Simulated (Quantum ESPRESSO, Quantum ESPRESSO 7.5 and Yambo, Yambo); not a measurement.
# Excitons of PbI2 (P-3m1) on ever denser meshes

Aim: the absorption spectrum of PbI2 (P-3m1) with electron-hole interaction, and what each part of the kernel does.

Method: PBE and many-body steps on it, plane waves, in Quantum ESPRESSO 7.5 and Yambo 5.3.0.

## (1) Set-up

Symmetry: P-3m1, No. 164, trigonal system. The conventional cell has a = 4.555 Å, b = 4.555 Å, c = 6.977 Å, α = 90.00°, β = 90.00°, γ = 120.00°. Pb has 6 I at 3.21 Å nearest. Nearest to I lie 3 Pb at 3.21 Å. Farther neighbours and most contacts between anions are not listed.

The cell and positions come from the Crystallography Open Database and are kept as given unless a step says otherwise. Spin-orbit coupling is left out unless a step names it.

## (2) Empty states on the mesh, 3×3×2 mesh, 220 bands

This step: Quantum ESPRESSO 7.5; DFT, PBE, plane waves, norm-conserving pseudopotentials.

The sums over transitions need many empty states on a uniform mesh; this step solves for them.

File pw.in:

```
&control
  calculation = 'nscf'
  prefix = 'x'
  outdir = 'o'
  pseudo_dir = 'pseudo'
/
&system
  ibrav = 0
  nat = 3
  ntyp = 2
  ecutwfc = 76.0
  nbnd = 220
  force_symmorphic = .true.
/
&electrons
  conv_thr = 1e-9
  electron_maxstep = 80
  diago_full_acc = .true.
  diago_thr_init = 5e-6
/
ATOMIC_SPECIES
  Pb 207.2 Pb.upf
  I 126.9 I.upf
CELL_PARAMETERS angstrom
  4.5550000000 0.0000000000 0.0000000000
  -2.2775000000 3.9447457142 0.0000000000
  0.0000000000 0.0000000000 6.9770000000
ATOMIC_POSITIONS crystal
  Pb 0.0000000000 0.0000000000 0.0000000000
  I 0.3333333333 0.6666666667 0.2650000000
  I 0.6666666667 0.3333333333 0.7350000000
K_POINTS automatic
  3 3 2 0 0 0
```

Run with:

```bash
OMP_NUM_THREADS=1 mpirun -n 4 pw.x -nk 4 -in pw.in > pw.out
```

The log of the run:

```text
Program PWSCF v.7.5 starts

     This program is part of the open-source Quantum ESPRESSO suite
     for quantum simulation of materials; please cite
         "P. Giannozzi et al., J. Phys.:Condens. Matter 21 395502 (2009);
         "P. Giannozzi et al., J. Phys.:Condens. Matter 29 465901 (2017);
         "P. Giannozzi et al., J. Chem. Phys. 152 154105 (2020);
     in publications or presentations arising from this work. More details at

     Atomic positions and unit cell read from directory:
     o/x.save/

     Message from routine setup:
[...]
29.2808  29.4174  29.4352  29.9877  30.5339  30.7154  30.8753  31.9402
     [... 16 further rows ...]
    71.6151  71.6976  71.8614  72.1528  72.6627  72.7501  72.8052  72.9592
    73.4073  73.6173  74.0528  74.2945

          k = 0.0000 0.3849-0.3264 (  9472 PWs)   bands (ev):

     [... further k-points ...]

     highest occupied, lowest unoccupied level (ev):     6.5136    8.7378

     XML data file, pseudopotentials, collected wavefunctions

=------------------------------------------------------------------------------=
   JOB DONE.
=------------------------------------------------------------------------------=
```

Wall time 50 s (4 MPI ranks of Arm Neoverse V2, shared host); peak memory 0.96 GiB; 3.3 min of CPU time.

This step gave:

* gap: 2.224 eV
* k of the valence top: 0, 0, -0.5
* k of the conduction bottom: 0, 0, -0.5
* least direct gap: 2.224 eV
* k points computed: 6
* lowest point of the top converged band, above the valence top: 67.0337 eV

On this mesh the gap is 2.224 eV.

The density comes from a self-consistent run that is not shown.

## (3) Conversion and set-up

This step: Yambo 5.3.0; conversion and set-up on PBE, plane waves, norm-conserving pseudopotentials.

The states are converted to the many-body program's format and the q mesh is built.

Run with:

```bash
(cd o/x.save; p2y > p2y.log; mv SAVE ../..); yambo > setup.log
```

The log of the run:

```text
 Yambo, version 5.3.0

 [02] CORE Variables Setup
 =========================

  [02.01] Unit cells
  ==================

  Cell kind             :  HCP
  Atoms in the cell     :  Pb  I
  number of Pb atoms    :  1
  number of I  atoms    :  2

  List of atomic masses
  Mass of Pb    :  207.2000
  Mass of I     :  126.9000

  List of atomic coordinates    : [cc]
  Pb1       :  0.000000  0.000000  0.000000  order 1
  I1       : -0.43039E-09   4.9697       3.4939      order 2
  I2       :  4.303851  2.484830  9.690695  order 3

[...]
IBZ Q-points                                      :   6
 BZ  Q-points                                      :  18

 K/Q-points units:
 rlu = crystal or reduced units; cc = cartesian coordinates; iku = interal k-units

 Q [1]          [rlu]:  0.000000  0.000000  0.000000
 Q [2]          [rlu]:  0.000000  0.000000 -0.500000
 Q [3]          [rlu]:  0.30842E-17  0.33333       0.0000
 Q [4]          [rlu]:  0.30842E-17  0.33333     -0.50000
 Q [5]          [rlu]:  0.333333  0.333333  0.000000
 Q [6]          [rlu]:  0.333333  0.333333 -0.500000

  [03.01] X indexes
  =================

   [03.01.01] Sigma indexes
   ========================

 [06] Game Over & Game summary
```

## (4) Screening and self-energy, 3×3×2 mesh, 220 bands, screening to 129.3 eV

Now the one-shot GW correction: screening in the RPA, then the self-energy of the levels asked for.

This step: G0W0 on PBE, plane waves, norm-conserving pseudopotentials.

File gw1.in:

```
HF_and_locXC
gw0
dyson
ppa
em1d
rim_cut
RandQpts= 1000000
RandGvec= 1 RL
EXXRLvcs= 76 Ry
VXCRLvcs= 304 Ry
Chimod= "HARTREE"
% BndsRnXp
 1 | 220 |
%
NGsBlkXp= 9.5 Ry
% LongDrXp
 1 | 1 | 1 |
%
% GbndRnge
 1 | 220 |
%
DysSolver= "n"
ExtendOut
PPAPntXp= 27.21138 eV
% QPkrange
 2 | 2 | 35 | 38 |
 1 | 1 | 35 | 38 |
%
```

Run with:

```bash
OMP_NUM_THREADS=1 mpirun -n 4 yambo -F gw1.in -J gw1 -C gw1 > gw1.log
```

The log of the run:

```text
 Yambo, version 5.3.0

 [02] CORE Variables Setup
 =========================

  [... cell, symmetries and grids as in the set-up ...]

  [02.05] Energies & Occupations
  ==============================

  [X] === General ===
  [X] Electronic Temperature                        :  0.000000  0.000000 [eV K]
  [X] Bosonic    Temperature                        :  0.000000  0.000000 [eV K]
  [X] Finite Temperature mode                       : no
  [X] El. density                                   :  0.57432E+24 [cm-3]
[...]
Sx RL components                                 :   9487

   QP @ state[ 1 ] K range                          :  1  2
   QP @ state[ 1 ] b range                          :   35   38
   GF energies kind                                 : Perdew, Burke & Ernzerhof(X)+Perdew, Burke & Ernzerhof(C)
   GF WF`s kind                                     : Perdew, Burke & Ernzerhof(X)+Perdew, Burke & Ernzerhof(C)
   Xs energies kind                                 : Perdew, Burke & Ernzerhof(X)+Perdew, Burke & Ernzerhof(C)
   Xs WF`s kind                                     : Perdew, Burke & Ernzerhof(X)+Perdew, Burke & Ernzerhof(C)

 [11] Game Over & Game summary
```

This step gave:

```
G0W0 gap on the points computed              : 3.052 eV
starting gap on the mesh                     : 2.224 eV
k of the valence top                         : 0, 0, -0.5
k of the conduction bottom                   : 0, 0, -0.5
least direct G0W0 gap on the computed points : 3.052 eV
```

The gap on the mesh goes from 2.22 eV to 3.05 eV, a correction of +0.83 eV.

The gap opens by 0.828 eV; the next steps shift the empty bands rigidly by 0.828 eV.

## (5) Empty states on the mesh, 3×3×2 mesh, 65 bands

This step: Quantum ESPRESSO 7.5; DFT, PBE, plane waves, norm-conserving pseudopotentials.

Edit pw.in of step 2 so:

```diff
@@ -11,3 +11,3 @@
   ecutwfc = 76.0
-  nbnd = 220
+  nbnd = 65
   force_symmorphic = .true.
```

Run with:

```bash
OMP_NUM_THREADS=1 mpirun -n 4 pw.x -nk 4 -in pw.in > pw.out
```

The log of the run:

```text
[banner, memory and clock lines left out]
Program PWSCF v.7.5 starts

     Atomic positions and unit cell read from directory:
     o/x.save/

     Message from routine setup:
     using ibrav=0 with symmetry is DISCOURAGED, use correct ibrav instead

     G-vector sticks info

     bravais-lattice index     =            0
     lattice parameter (alat)  =       8.6077  a.u.
     unit-cell volume          =     846.0046 (a.u.)^3
     number of atoms/cell      =            3
     number of atomic types    =            2
     number of electrons       =        72.00
[...]
-168.0786-168.0785-132.5121-114.9381-114.9380-114.9363-114.9363-114.9362
[...]
27.2980

          k = 0.0000 0.3849 0.0000 (  9457 PWs)   bands (ev):

  -168.0785-168.0785-132.5121-114.9381-114.9380-114.9363-114.9362-114.9362
[...]
18.6639  19.4717  19.6722  20.4474  20.5310  21.0464  21.0738  21.3504
    22.0579  22.4545  22.5419  22.7835  25.0045  25.0963  25.9127  25.9492
    26.4799

          k = 0.0000 0.3849-0.3264 (  9472 PWs)   bands (ev):

     [... further k-points ...]

     highest occupied, lowest unoccupied level (ev):     6.5136    8.7378

     XML data file, pseudopotentials, collected wavefunctions
```

Elapsed: 8.1 s, on 4 MPI ranks; peak memory 0.51 GiB.

This step gave:

* gap: 2.224 eV
* k of the valence top: 0, 0, -0.5
* k of the conduction bottom: 0, 0, -0.5
* least direct gap: 2.224 eV
* k points computed: 6
* lowest point of the top converged band, above the valence top: 18.56 eV

On this mesh the gap is 2.224 eV.

## (6) Conversion and set-up

This step: Yambo 5.3.0; conversion and set-up on PBE, plane waves, norm-conserving pseudopotentials.

Run with:

```bash
(cd o/x.save; p2y > p2y.log; mv SAVE ../..); yambo > setup.log
```

The log of the run:

```text
 Yambo, version 5.3.0

 [02] CORE Variables Setup
 =========================

  [02.01] Unit cells
  ==================

  Cell kind             :  HCP
  Atoms in the cell     :  Pb  I
  number of Pb atoms    :  1
  number of I  atoms    :  2

  List of atomic masses
  Mass of Pb    :  207.2000
  Mass of I     :  126.9000

  List of atomic coordinates    : [cc]
  Pb1       :  0.000000  0.000000  0.000000  order 1
  I1       : -0.43039E-09   4.9697       3.4939      order 2
  I2       :  4.303851  2.484830  9.690695  order 3

[...]
IBZ Q-points                                      :   6
 BZ  Q-points                                      :  18

 K/Q-points units:
 rlu = crystal or reduced units; cc = cartesian coordinates; iku = interal k-units

 Q [1]          [rlu]:  0.000000  0.000000  0.000000
 Q [2]          [rlu]:  0.000000  0.000000 -0.500000
 Q [3]          [rlu]:  0.30842E-17  0.33333       0.0000
 Q [4]          [rlu]:  0.30842E-17  0.33333     -0.50000
 Q [5]          [rlu]:  0.333333  0.333333  0.000000
 Q [6]          [rlu]:  0.333333  0.333333 -0.500000

  [03.01] X indexes
  =================

   [03.01.01] Sigma indexes
   ========================

 [06] Game Over & Game summary
```

(Continued in part 2 of 4.)

[Paths, hosts, dates, memory and timing lines, banners, echoed tables and standing remarks are left out of the program output.]

[Logs are printed without paths, hosts, clocks, repeated set-up lines and the standing remarks that a program may print on its own settings, such as how far it seeks lower states.]

[Runs of the session that timed out or met a known fault of the program may be left out.]

[Hosts, paths, dates, database ids (printed as entryN), source tags and the programs' standing remarks are cut or masked in the printed files.]
